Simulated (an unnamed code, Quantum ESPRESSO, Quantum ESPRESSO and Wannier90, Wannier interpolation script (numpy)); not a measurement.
**VS2: anomalous Hall and Nernst conductivities from Wannier functions**

How large a transverse current does the Berry curvature of VS2 drive, and how does it follow the filling?

Calculated with Quantum ESPRESSO and Wannier90; PBE with U = 3.2 eV on V, plane waves, spinors with spin–orbit coupling; Wannier interpolation.

## (1) Set-up

The structure is trigonal, space group P-3m1 (No. 164). Conventional cell: a = 3.270 Å, b = 3.270 Å, c = 5.933 Å, α = 90.00°, β = 90.00°, γ = 120.00°. Nearest to V lie 6 S at 2.36 Å. S has 3 V at 2.36 Å nearest. Farther neighbours and most contacts between anions are not listed.

As a file:

```cif
data_structure
_symmetry_space_group_name_H-M 'P 1'
_symmetry_Int_Tables_number 1
_cell_length_a 3.2697
_cell_length_b 3.2697
_cell_length_c 5.9331
_cell_angle_alpha 90.000
_cell_angle_beta 90.000
_cell_angle_gamma 120.000
_cell_volume 54.93
loop_
_atom_site_label
_atom_site_type_symbol
_atom_site_fract_x
_atom_site_fract_y
_atom_site_fract_z
_atom_site_occupancy
V1 V 0.00000 0.00000 0.00000 1
S2 S 0.66667 0.33333 0.76062 1
S3 S 0.33333 0.66667 0.23938 1
```

The cell is taken from the Materials Project. The cell comes from a database of computed structures and need not be a phase that has been made.

## (2) Self-consistent run

Anomalous and spin Hall currents need spin–orbit coupling here, so the states are spinors from the start. The run fixes the density and the energy scale for the windows of the Wannier step. With the coupling on, the direction of the moments lowers the symmetry and decides which components may be finite.

Starting order: parallel moments, majority spin along (0.00, 0.00, 1.00).

File scf.in:

```
&control
  calculation = 'scf', prefix = 'w', outdir = './tmp', pseudo_dir = './pseudo'
/
&system
  ibrav = 0, nat = 3, ntyp = 2
  ecutwfc = 85
  occupations = 'smearing', smearing = 'fd', degauss = 0.003675
  nbnd = 39
  noncolin = .true., lspinorb = .true.
  starting_magnetization(1) = 0.231, angle1(1) = 0.0000, angle2(1) = 0.0000
/
&electrons
  conv_thr = 1e-09, mixing_beta = 0.1, mixing_mode = 'plain', electron_maxstep = 100
/
CELL_PARAMETERS angstrom
 3.26966523 0.00000000 0.00000000
 -1.63483261 2.83161315 0.00000000
 0.00000000 0.00000000 5.93307177
ATOMIC_SPECIES
 V 1.0 V.upf
 S 1.0 S.upf
ATOMIC_POSITIONS crystal
 V 0.00000000 0.00000000 0.00000000
 S 0.66666667 0.33333333 0.76062333
 S 0.33333333 0.66666667 0.23937667
K_POINTS automatic
 7 7 4 0 0 0
HUBBARD ortho-atomic
 U V-3d 3.2
```

Command:

```
OMP_NUM_THREADS=1 mpirun -n 4 pw.x -nk 4 -in scf.in > scf.out
```

What it wrote:

```text
[excerpt: banner, timings and solver notes left out]
Program PWSCF v.7.5 starts
     bravais-lattice index     =            0
     lattice parameter (alat)  =       6.1788  a.u.
     unit-cell volume          =     370.6922 (a.u.)^3
     number of atoms/cell      =            3
     number of atomic types    =            2
     number of electrons       =        25.00
     number of Kohn-Sham states=           39
     kinetic-energy cutoff     =      85.0000  Ry
     charge density cutoff     =     340.0000  Ry
     scf convergence threshold =      1.0E-09
     mixing beta               =       0.1000
     number of iterations used =            8  plain     mixing
     Exchange-correlation= PBE
                           (   1   4   3   4   0   0   0)
     Noncollinear calculation with spin-orbit
     Hubbard projectors: ortho-atomic
     Hubbard parameters of DFT+U (Dudarev formulation) in eV:
     U(V-3d) =  3.2000
     Internal variables: lda_plus_u =T, lda_plus_u_kind = 0
     Internal variables: orbital_resolved =F, hub_pot_fix =F, apply_U = F
     celldm(1)=   6.178772  celldm(2)=   0.000000  celldm(3)=   0.000000
     celldm(4)=   0.000000  celldm(5)=   0.000000  celldm(6)=   0.000000
     crystal axes: (cart. coord. in units of alat)
[... cut ...]
     estimated scf accuracy    <          2.9E-09 Ry
     total magnetization       =    -0.00    -0.00     1.08 Bohr mag/cell
     absolute magnetization    =     2.20 Bohr mag/cell
     End of self-consistent calculation
     convergence NOT achieved after 100 iterations: stopping
     XML data file, charge density
     Called by init_run:
     Called by electrons:
     Called by c_bands:
     Called by *egterg:
     Called by h_psi:
                                        0.00s GPU  (    2760 calls)
     General routines
     Parallel routines
     Hubbard U routines
=------------------------------------------------------------------------------=
   JOB DONE.
=------------------------------------------------------------------------------=
Note: The following floating-point exceptions are signalling: IEEE_UNDERFLOW_FLAG
Note: The following floating-point exceptions are signalling: IEEE_UNDERFLOW_FLAG
Note: The following floating-point exceptions are signalling: IEEE_UNDERFLOW_FLAG
Note: The following floating-point exceptions are signalling: IEEE_UNDERFLOW_FLAG
Note: The following floating-point exceptions are signalling: IEEE_UNDERFLOW_FLAG
Note: The following floating-point exceptions are signalling: IEEE_UNDERFLOW_FLAG
Note: The following floating-point exceptions are signalling: IEEE_UNDERFLOW_FLAG
[key lines of the parts left out:]
total energy              =    -191.69503415 Ry
```

The job ended after 9.7 min (4 MPI ranks of Arm Neoverse V1, shared host).

No converged result was reached; the numbers in the log don't describe the system.

## (3) What came out

```yaml
hall_conductivities: none obtained
```

**Reading.** The self-consistent run didn't converge, so no Wannier model was built.

[Logs and program files are shortened in this print: banners, set-up blocks, solver, clock and traceback lines can be left out without a mark of their own.]

[Logs are printed without paths, hosts, clocks, repeated set-up lines and the standing remarks that a program may print on its own settings, such as how far it seeks lower states.]

[Hosts, paths, dates, database ids (printed as entryN), source tags and the programs' standing remarks are cut or masked in the printed files.]

[Where a cell is said to come from a database of computed structures, the database is the Materials Project.]

[Lattice constants of own cells that a recipe calls measured were typed without a cited source.]
